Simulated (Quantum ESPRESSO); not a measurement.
## LiBr: deformation potentials from strained cells

Aim: how do the band edges of LiBr move and split under small strains?

Main program and level: Quantum ESPRESSO 7.5; DFT LDA, scalar-relativistic, plane waves, PseudoDojo norm-conserving pseudopotentials.

### Step 1. Set-up

Symmetry: Fm-3m, No. 225, cubic system. The conventional cell has a = 5.501 Å, b = 5.501 Å, c = 5.501 Å, α = 90.00°, β = 90.00°, γ = 90.00°. Li has 6 Br at 2.75 Å nearest. Br has 6 Li at 2.75 Å nearest. Farther neighbours and most contacts between anions are not listed.

### Step 2. Ground state

The self-consistent density of the unstrained cell, on which its band runs build.

scf.in reads:

```
 &control
    calculation='scf',
    prefix='x',
    outdir='./tmp',
    pseudo_dir='./pseudo',
    tprnfor=.true.,
    tstress=.true.,
 /
 &system
    ibrav=0,
    nat=2,
    ntyp=2,
    ecutwfc=74.0,
    occupations='fixed',
    nbnd=7,
 /
 &electrons
    conv_thr=1.0d-12,
    mixing_beta=0.7,
    electron_maxstep=100,
 /
ATOMIC_SPECIES
 Li      6.9400  Li.upf
 Br     79.9040  Br.upf
CELL_PARAMETERS angstrom
     0.000000000    2.750650000    2.750650000
     2.750650000    0.000000000    2.750650000
     2.750650000    2.750650000    0.000000000
ATOMIC_POSITIONS crystal
 Li     0.000000000   0.000000000   0.000000000
 Br     0.500000000   0.500000000   0.500000000
K_POINTS automatic
 8 8 8 0 0 0
```

The run is started by

```sh
OMP_NUM_THREADS=1 mpirun -n 4 pw.x -nk 4 -in scf.in > scf.out
```

The log of the run:

```text
Program PWSCF v.7.5

     This program is part of the open-source Quantum ESPRESSO suite
     for quantum simulation of materials; please cite
         "P. Giannozzi et al., J. Phys.:Condens. Matter 21 395502 (2009);
         "P. Giannozzi et al., J. Phys.:Condens. Matter 29 465901 (2017);
         "P. Giannozzi et al., J. Chem. Phys. 152 154105 (2020);
     in publications or presentations arising from this work. More details at

     Message from routine setup:
[...]
Total force =     0.000000     Total SCF correction =     0.000000

     Computing stress (Cartesian axis) and pressure

          total   stress  (Ry/bohr**3)                   (kbar)     P=      -28.13
  -0.00019120   0.00000000  -0.00000000          -28.13        0.00       -0.00
   0.00000000  -0.00019120   0.00000000            0.00      -28.13        0.00
  -0.00000000   0.00000000  -0.00019120           -0.00        0.00      -28.13

     Writing all to output data dir ./tmp/x.save/ :
     XML data file, charge density, pseudopotentials, collected wavefunctions

   JOB DONE.
[key lines of the parts left out:]
!    total energy              =     -46.02898870 Ry
convergence has been achieved in   8 iterations
```

Run time: 5 s. Hardware: 4 MPI ranks of Intel Xeon Platinum 8259CL at 2.50GHz (Skylake/Cascade Lake), shared host; peak memory 0.08 GiB.

Numbers from this step:

```yaml
free_energy: -626.2563 eV
energy_per_atom: -313.1281 eV
volume_per_atom: 20.81 Å³
pressure: -2.813 GPa
gap_on_the_ground_state_mesh: 4.644 eV
```

At this level the gap is 4.64 eV on the k-mesh of the self-consistent run, which can miss the band edges.

### Step 3. Curvature at the band edges

Central differences along 13 directions give the curvature at each extremum. Two step lengths are used, which the caption names.

bands.in reads:

```
 &control
  verbosity = 'high'
    calculation='bands',
    prefix='x',
    outdir='./tmp',
    pseudo_dir='./pseudo',
 /
 &system
  nbnd = 13
    ibrav=0,
    nat=2,
    ntyp=2,
    ecutwfc=74.0,
    occupations='fixed',
 /
 &electrons
  diago_full_acc = .true.
  diago_thr_init = 1.0d-9
    conv_thr=1.0d-12,
    mixing_beta=0.7,
    electron_maxstep=100,
 /
ATOMIC_SPECIES
 Li      6.9400  Li.upf
 Br     79.9040  Br.upf
CELL_PARAMETERS angstrom
     0.000000000    2.750650000    2.750650000
     2.750650000    0.000000000    2.750650000
     2.750650000    2.750650000    0.000000000
ATOMIC_POSITIONS crystal
 Li     0.000000000   0.000000000   0.000000000
 Br     0.500000000   0.500000000   0.500000000
K_POINTS crystal
 159
   0.000000000  0.000000000  0.000000000 1
   0.000000000  0.003502236  0.003502236 1
   0.003502236  0.000000000  0.003502236 1
   0.003502236  0.003502236  0.000000000 1
   0.002476455  0.002476455  0.004952910 1
  -0.002476455  0.002476455  0.000000000 1
   0.002476455  0.004952910  0.002476455 1
  -0.002476455  0.000000000  0.002476455 1
      [... 151 more points cut here ...]
```

The run is started by

```sh
OMP_NUM_THREADS=1 mpirun -n 4 pw.x -nk 4 -in bands.in > bands.out
```

The log of the run:

```text
[banner, memory and clock lines left out]
Program PWSCF v.7.5

     Atomic positions and unit cell read from directory:
     ./tmp/x.save/

     Message from routine setup:
     using ibrav=0 with symmetry is DISCOURAGED, use correct ibrav instead

     G-vector sticks info

     bravais-lattice index     =            0
     lattice parameter (alat)  =       7.3510  a.u.
     unit-cell volume          =     280.8876 (a.u.)^3
     number of atoms/cell      =            2
     number of atomic types    =            2
     number of electrons       =        10.00
[...]
k = 0.0000 0.0050-0.0000 (  2975 PWs)   bands (ev):

   -41.5386 -11.7333   1.7647   1.7651   1.7651   6.4103  12.1461  12.1472
    12.1472  13.7113  13.7190  13.7190  14.9419

          k = 0.0000 0.0000 0.0050 (  2975 PWs)   bands (ev):

   -41.5386 -11.7333   1.7647   1.7651   1.7651   6.4103  12.1461  12.1472
    12.1472  13.7113  13.7190  13.7190  14.9419

     [... levels at further points cut ...]
          k = 0.0286-0.1464 0.0892 (  3016 PWs)   bands (ev):

   -41.5383 -11.6524   1.0959   1.5826   1.7340   7.1196  11.1941  11.6415
    11.9687  12.4308  13.8596  14.3160  16.2286

     XML data file, pseudopotentials, collected wavefunctions
```

Elapsed: 26 s, on 4 MPI ranks; peak memory 0.09 GiB; 1.7 min of CPU time.

This step gave:

```yaml
gap: 4.637 eV
least_direct_gap_at_the_extrema: 4.644 eV
```

Principal masses from central differences at 0.008 and 0.03 1/Å; none where several bands meet, where no mass tensor could be fitted or where the gap at the point is too small for a parabola; 0.04 and 0.08 1/Å away from Γ, extrapolated to zero step, since the plane-wave count jumps with k. Band extrema:

```tsv
band	point	k1	k2	k3	valleys in the zone	degeneracy	E - E_VBM (eV)	direct gap there (eV)	m1 (m_e)	m2 (m_e)	m3 (m_e)	DOS mass of one valley (m_e)	conductivity mass (m_e)	non-parabolicity (1/eV)
conduction	Γ	0	0	0	1	1	4.637	4.644	0.337	0.337	0.337	0.337	0.337	-
conduction	L	0	0	0.5	4	1	5.348	5.617	0.276	0.276	1.4	0.474	0.376	-
valence	Γ-K 0.22	0	0.0833	-0.0833	12	1	0	5.29	0.464	1.69	10.1	2	1.05	-
```

The refined gap is 4.637 eV, 7 meV under the value on the ground-state mesh, which misses an extremum.

### Step 4. Ground state of the strained cell: uniform, +1 %

Uniform scaling of the cell gives the volume potentials and the stiffness against it.

The cell differs from the one that the last finished run ended in (a 3.890 → 3.929 Å, b 3.890 → 3.929 Å, c 3.890 → 3.929 Å).

Changes to scf.in since step 2:

```diff
@@ -17,3 +17,3 @@
  &electrons
-    conv_thr=1.0d-12,
+    conv_thr=1.0d-10,
     mixing_beta=0.7,
@@ -25,5 +25,5 @@
 CELL_PARAMETERS angstrom
-     0.000000000    2.750650000    2.750650000
-     2.750650000    0.000000000    2.750650000
-     2.750650000    2.750650000    0.000000000
+     0.000000000    2.778156500    2.778156500
+     2.778156500    0.000000000    2.778156500
+     2.778156500    2.778156500    0.000000000
 ATOMIC_POSITIONS crystal
@@ -32,2 +32,2 @@
 K_POINTS automatic
- 8 8 8 0 0 0
+ 6 6 6 0 0 0
```

The run is started by

```sh
OMP_NUM_THREADS=1 mpirun -n 4 pw.x -nk 4 -in scf.in > scf.out
```

The log of the run:

```text
[banner, memory and clock lines left out]
Program PWSCF v.7.5

     Message from routine setup:
     using ibrav=0 with symmetry is DISCOURAGED, use correct ibrav instead

     G-vector sticks info

     bravais-lattice index     =            0
     lattice parameter (alat)  =       7.4246  a.u.
     unit-cell volume          =     289.3988 (a.u.)^3
     number of atoms/cell      =            2
     number of atomic types    =            2
     number of electrons       =        10.00
[...]
atom    2 type  2   force =     0.00000000    0.00000000    0.00000000

     Total force =     0.000000     Total SCF correction =     0.000000

     Computing stress (Cartesian axis) and pressure

          total   stress  (Ry/bohr**3)                   (kbar)     P=      -33.65
  -0.00022873   0.00000000  -0.00000000          -33.65        0.00       -0.00
   0.00000000  -0.00022873  -0.00000000            0.00      -33.65       -0.00
  -0.00000000  -0.00000000  -0.00022873           -0.00       -0.00      -33.65

     XML data file, charge density, pseudopotentials, collected wavefunctions
[key lines of the parts left out:]
!    total energy              =     -46.02717702 Ry
convergence has been achieved in   6 iterations
```

It took 2.9 s on 4 MPI ranks; peak memory 0.4 GiB.

The run ends at a pressure of -3.36 GPa.

### Step 5. Strained cell: uniform, +1 %

The levels at the band extrema in this cell.

bands.in reads:

```
 &control
  verbosity = 'high'
    calculation='bands',
    prefix='x',
    outdir='./tmp',
    pseudo_dir='./pseudo',
 /
 &system
  nbnd = 11
    ibrav=0,
    nat=2,
    ntyp=2,
    ecutwfc=74.0,
    occupations='fixed',
 /
 &electrons
  diago_full_acc = .true.
  diago_thr_init = 1.0d-9
    conv_thr=1.0d-10,
    mixing_beta=0.7,
    electron_maxstep=100,
 /
ATOMIC_SPECIES
 Li      6.9400  Li.upf
 Br     79.9040  Br.upf
CELL_PARAMETERS angstrom
     0.000000000    2.778156500    2.778156500
     2.778156500    0.000000000    2.778156500
     2.778156500    2.778156500    0.000000000
ATOMIC_POSITIONS crystal
 Li     0.000000000   0.000000000   0.000000000
 Br     0.500000000   0.500000000   0.500000000
K_POINTS crystal
 7
   0.000000000  0.000000000  0.000000000 1
   0.000000000 -0.083290109  0.083290109 1
  -0.083290109  0.000000000  0.083290109 1
  -0.083290109  0.083290109  0.000000000 1
  -0.083290109 -0.166580218 -0.083290109 1
  -0.083290109 -0.083290109 -0.166580218 1
  -0.166580218 -0.083290109 -0.083290109 1
```

The run is started by

```sh
OMP_NUM_THREADS=1 mpirun -n 4 pw.x -nk 4 -in bands.in > bands.out
```

The log of the run:

```text
[banner, memory and clock lines left out]
Program PWSCF v.7.5

     Atomic positions and unit cell read from directory:
     ./tmp/x.save/

     Message from routine setup:
     using ibrav=0 with symmetry is DISCOURAGED, use correct ibrav instead

     G-vector sticks info

     bravais-lattice index     =            0
     lattice parameter (alat)  =       7.4246  a.u.
     unit-cell volume          =     289.3988 (a.u.)^3
     number of atoms/cell      =            2
     number of atomic types    =            2
     number of electrons       =        10.00
[...]
11.6260  12.1180  13.4600

          k = 0.1178 0.0000-0.1178 (  3114 PWs)   bands (ev):

   -41.8368 -11.8200   0.9047   1.3323   1.5184   6.6746  10.9505  11.5029
    11.6260  12.1180  13.4600

          k = 0.1178-0.1178-0.0000 (  3114 PWs)   bands (ev):

   -41.8368 -11.8200   0.9047   1.3323   1.5184   6.6746  10.9505  11.5029
    11.6260  12.1180  13.4600

     [... levels at further points cut ...]
          k =-0.0000-0.1178-0.1178 (  3114 PWs)   bands (ev):

   -41.8368 -11.8200   0.9047   1.3323   1.5184   6.6746  10.9505  11.5029
    11.6260  12.1180  13.4600

     XML data file, pseudopotentials, collected wavefunctions
```

Run time: 2 s. Hardware: 4 MPI ranks; peak memory 0.4 GiB; 7.1 s of CPU time.

From the highest filled level of the list; bands 1 to 5 are filled. Levels at the listed points:

```tsv
k1	k2	k3	band 3 (eV)	band 4 (eV)	band 5 (eV)	band 6 (eV)	band 7 (eV)	band 8 (eV)
0	0	0	-0.0063	-0.0063	-0.0063	4.512	10.35	10.35
0	-0.0833	0.0833	-0.6137	-0.1861	0	5.156	9.432	9.984
-0.0833	0	0.0833	-0.6137	-0.1861	0	5.156	9.432	9.984
-0.0833	0.0833	0	-0.6137	-0.1861	0	5.156	9.432	9.984
-0.0833	-0.1666	-0.0833	-0.6137	-0.1861	0	5.156	9.432	9.984
-0.0833	-0.0833	-0.1666	-0.6137	-0.1861	0	5.156	9.432	9.984
-0.1666	-0.0833	-0.0833	-0.6137	-0.1861	0	5.156	9.432	9.984
```

### Step 6. Ground state of the strained cell: uniform, -1 %

The same strain reversed: the difference of the two runs gives the linear term.

The cell differs from the one that the last finished run ended in (a 3.929 → 3.851 Å, b 3.929 → 3.851 Å, c 3.929 → 3.851 Å).

Changes to scf.in since step 4:

```diff
@@ -25,5 +25,5 @@
 CELL_PARAMETERS angstrom
-     0.000000000    2.778156500    2.778156500
-     2.778156500    0.000000000    2.778156500
-     2.778156500    2.778156500    0.000000000
+     0.000000000    2.723143500    2.723143500
+     2.723143500    0.000000000    2.723143500
+     2.723143500    2.723143500    0.000000000
 ATOMIC_POSITIONS crystal
```

The run is started by

```sh
OMP_NUM_THREADS=1 mpirun -n 4 pw.x -nk 4 -in scf.in > scf.out
```

The log of the run:

```text
[banner, memory and clock lines left out]
Program PWSCF v.7.5

     Message from routine setup:
     using ibrav=0 with symmetry is DISCOURAGED, use correct ibrav instead

     G-vector sticks info

     bravais-lattice index     =            0
     lattice parameter (alat)  =       7.2775  a.u.
     unit-cell volume          =     272.5450 (a.u.)^3
     number of atoms/cell      =            2
     number of atomic types    =            2
     number of electrons       =        10.00
[...]
atom    2 type  2   force =    -0.00000000   -0.00000000    0.00000000

     Total force =     0.000000     Total SCF correction =     0.000000

     Computing stress (Cartesian axis) and pressure

          total   stress  (Ry/bohr**3)                   (kbar)     P=      -21.50
  -0.00014613   0.00000000   0.00000000          -21.50        0.00        0.00
   0.00000000  -0.00014613  -0.00000000            0.00      -21.50       -0.00
   0.00000000  -0.00000000  -0.00014613            0.00       -0.00      -21.50

     XML data file, charge density, pseudopotentials, collected wavefunctions
[key lines of the parts left out:]
!    total energy              =     -46.03036623 Ry
convergence has been achieved in   6 iterations
```

It took 2.6 s on 4 MPI ranks; peak memory 0.4 GiB.

The run ends at a pressure of -2.15 GPa.

### Step 7. Strained cell: uniform, -1 %

Changes to bands.in since step 5:

```diff
@@ -26,5 +26,5 @@
 CELL_PARAMETERS angstrom
-     0.000000000    2.778156500    2.778156500
-     2.778156500    0.000000000    2.778156500
-     2.778156500    2.778156500    0.000000000
+     0.000000000    2.723143500    2.723143500
+     2.723143500    0.000000000    2.723143500
+     2.723143500    2.723143500    0.000000000
 ATOMIC_POSITIONS crystal
```

The run is started by

```sh
OMP_NUM_THREADS=1 mpirun -n 4 pw.x -nk 4 -in bands.in > bands.out
```

The log of the run:

```text
[banner, memory and clock lines left out]
Program PWSCF v.7.5

     Atomic positions and unit cell read from directory:
     ./tmp/x.save/

     Message from routine setup:
     using ibrav=0 with symmetry is DISCOURAGED, use correct ibrav instead

     G-vector sticks info

     bravais-lattice index     =            0
     lattice parameter (alat)  =       7.2775  a.u.
     unit-cell volume          =     272.5450 (a.u.)^3
     number of atoms/cell      =            2
     number of atomic types    =            2
     number of electrons       =        10.00
[...]
12.2709  12.7044  14.1413

          k = 0.1178 0.0000-0.1178 (  2888 PWs)   bands (ev):

   -41.2328 -11.4906   1.3743   1.8292   2.0391   7.4692  11.5277  12.1565
    12.2709  12.7044  14.1413

          k = 0.1178-0.1178-0.0000 (  2888 PWs)   bands (ev):

   -41.2328 -11.4906   1.3743   1.8292   2.0391   7.4692  11.5277  12.1565
    12.2709  12.7044  14.1413

     [... levels at further points cut ...]
          k =-0.0000-0.1178-0.1178 (  2888 PWs)   bands (ev):

   -41.2328 -11.4906   1.3743   1.8292   2.0391   7.4692  11.5277  12.1565
    12.2709  12.7044  14.1413

     XML data file, pseudopotentials, collected wavefunctions
```

Elapsed: 1.9 s, on 4 MPI ranks; peak memory 0.4 GiB.

From the highest filled level of the list; bands 1 to 5 are filled. Levels at the listed points:

```tsv
k1	k2	k3	band 3 (eV)	band 4 (eV)	band 5 (eV)	band 6 (eV)	band 7 (eV)	band 8 (eV)
0	0	0	-0.0077	-0.0077	-0.0077	4.77	10.4	10.4
0	-0.0833	0.0833	-0.6648	-0.2099	0	5.43	9.489	10.12
-0.0833	0	0.0833	-0.6648	-0.2099	0	5.43	9.489	10.12
-0.0833	0.0833	0	-0.6648	-0.2099	0	5.43	9.489	10.12
-0.0833	-0.1666	-0.0833	-0.6648	-0.2099	0	5.43	9.489	10.12
-0.0833	-0.0833	-0.1666	-0.6648	-0.2099	0	5.43	9.489	10.12
-0.1666	-0.0833	-0.0833	-0.6648	-0.2099	0	5.43	9.489	10.12
```

### Step 8. Ground state of the strained cell: along z, +1 %

A stretch along z lowers the symmetry: it can split degenerate edges and shift valleys on the z axis against those on x and y.

The cell differs from the one that the last finished run ended in (a 3.851 → 3.910 Å, b 3.851 → 3.910 Å, c 3.851 → 3.890 Å, γ 60.0 → 59.7°).

Changes to scf.in since step 6:

```diff
@@ -25,5 +25,5 @@
 CELL_PARAMETERS angstrom
-     0.000000000    2.723143500    2.723143500
-     2.723143500    0.000000000    2.723143500
-     2.723143500    2.723143500    0.000000000
+     0.000000000    2.750650000    2.778156500
+     2.750650000    0.000000000    2.778156500
+     2.750650000    2.750650000    0.000000000
 ATOMIC_POSITIONS crystal
```

The run is started by

```sh
OMP_NUM_THREADS=1 mpirun -n 4 pw.x -nk 4 -in scf.in > scf.out
```

The log of the run:

```text
[banner, memory and clock lines left out]
Program PWSCF v.7.5

     Message from routine setup:
     using ibrav=0 with symmetry is DISCOURAGED, use correct ibrav instead

     G-vector sticks info

     bravais-lattice index     =            0
     lattice parameter (alat)  =       7.3879  a.u.
     unit-cell volume          =     283.6965 (a.u.)^3
     number of atoms/cell      =            2
     number of atomic types    =            2
     number of electrons       =        10.00
[...]
atom    2 type  2   force =     0.00000000    0.00000000    0.00000000

     Total force =     0.000000     Total SCF correction =     0.000000

     Computing stress (Cartesian axis) and pressure

          total   stress  (Ry/bohr**3)                   (kbar)     P=      -29.98
  -0.00019945  -0.00000000   0.00000000          -29.34       -0.00        0.00
  -0.00000000  -0.00019945   0.00000000           -0.00      -29.34        0.00
   0.00000000   0.00000000  -0.00021241            0.00        0.00      -31.25

     XML data file, charge density, pseudopotentials, collected wavefunctions
[key lines of the parts left out:]
!    total energy              =     -46.02839603 Ry
convergence has been achieved in   6 iterations
```

Elapsed: 4.3 s, on 4 MPI ranks; peak memory 0.4 GiB; 16 s of CPU time.

The run ends at a pressure of -3.00 GPa.

### Step 9. Strained cell: along z, +1 %

Changes to bands.in since step 7:

```diff
@@ -26,5 +26,5 @@
 CELL_PARAMETERS angstrom
-     0.000000000    2.723143500    2.723143500
-     2.723143500    0.000000000    2.723143500
-     2.723143500    2.723143500    0.000000000
+     0.000000000    2.750650000    2.778156500
+     2.750650000    0.000000000    2.778156500
+     2.750650000    2.750650000    0.000000000
 ATOMIC_POSITIONS crystal
```

The run is started by

```sh
OMP_NUM_THREADS=1 mpirun -n 4 pw.x -nk 4 -in bands.in > bands.out
```

The log of the run:

```text
[banner, memory and clock lines left out]
Program PWSCF v.7.5

     Atomic positions and unit cell read from directory:
     ./tmp/x.save/

     Message from routine setup:
     using ibrav=0 with symmetry is DISCOURAGED, use correct ibrav instead

     G-vector sticks info

     bravais-lattice index     =            0
     lattice parameter (alat)  =       7.3879  a.u.
     unit-cell volume          =     283.6965 (a.u.)^3
     number of atoms/cell      =            2
     number of atomic types    =            2
     number of electrons       =        10.00
[...]
11.8427  12.2961  13.6919

          k = 0.1184-0.0000-0.1172 (  3039 PWs)   bands (ev):

   -41.6384 -11.7131   1.0635   1.4826   1.6895   6.9315  11.1497  11.6906
    11.8427  12.2961  13.6919

          k = 0.1184-0.1184-0.0000 (  3042 PWs)   bands (ev):

   -41.6384 -11.7125   1.0412   1.5134   1.6809   6.9309  11.1152  11.7116
    11.8805  12.3374  13.6652

     [... levels at further points cut ...]
          k = 0.0000-0.1184-0.1172 (  3039 PWs)   bands (ev):

   -41.6384 -11.7131   1.0635   1.4826   1.6895   6.9315  11.1497  11.6906
    11.8427  12.2961  13.6919

     XML data file, pseudopotentials, collected wavefunctions
```

Wall time 1.9 s (4 MPI ranks); peak memory 0.4 GiB; 6.7 s of CPU time.

From the highest filled level of the list; bands 1 to 5 are filled. Levels at the listed points:

```tsv
k1	k2	k3	band 3 (eV)	band 4 (eV)	band 5 (eV)	band 6 (eV)	band 7 (eV)	band 8 (eV)
0	0	0	-0.029	-0.029	0	4.582	10.3	10.38
0	-0.0833	0.0833	-0.6357	-0.2165	-0.0097	5.232	9.451	9.991
-0.0833	0	0.0833	-0.6357	-0.2165	-0.0097	5.232	9.451	9.991
-0.0833	0.0833	0	-0.6579	-0.1858	-0.0182	5.232	9.416	10.01
-0.0833	-0.1666	-0.0833	-0.6357	-0.2165	-0.0097	5.232	9.451	9.991
-0.0833	-0.0833	-0.1666	-0.6579	-0.1858	-0.0182	5.232	9.416	10.01
-0.1666	-0.0833	-0.0833	-0.6357	-0.2165	-0.0097	5.232	9.451	9.991
```

(Continued in part 2 of 2.)

[Launcher and loader lines and one remark on files are left out of these logs.]

[Logs are printed without paths, hosts, clocks, repeated set-up lines and the standing remarks that a program may print on its own settings, such as how far it seeks lower states.]

[Hosts, paths, dates, database ids (printed as entryN), source tags and the programs' standing remarks are cut or masked in the printed files.]
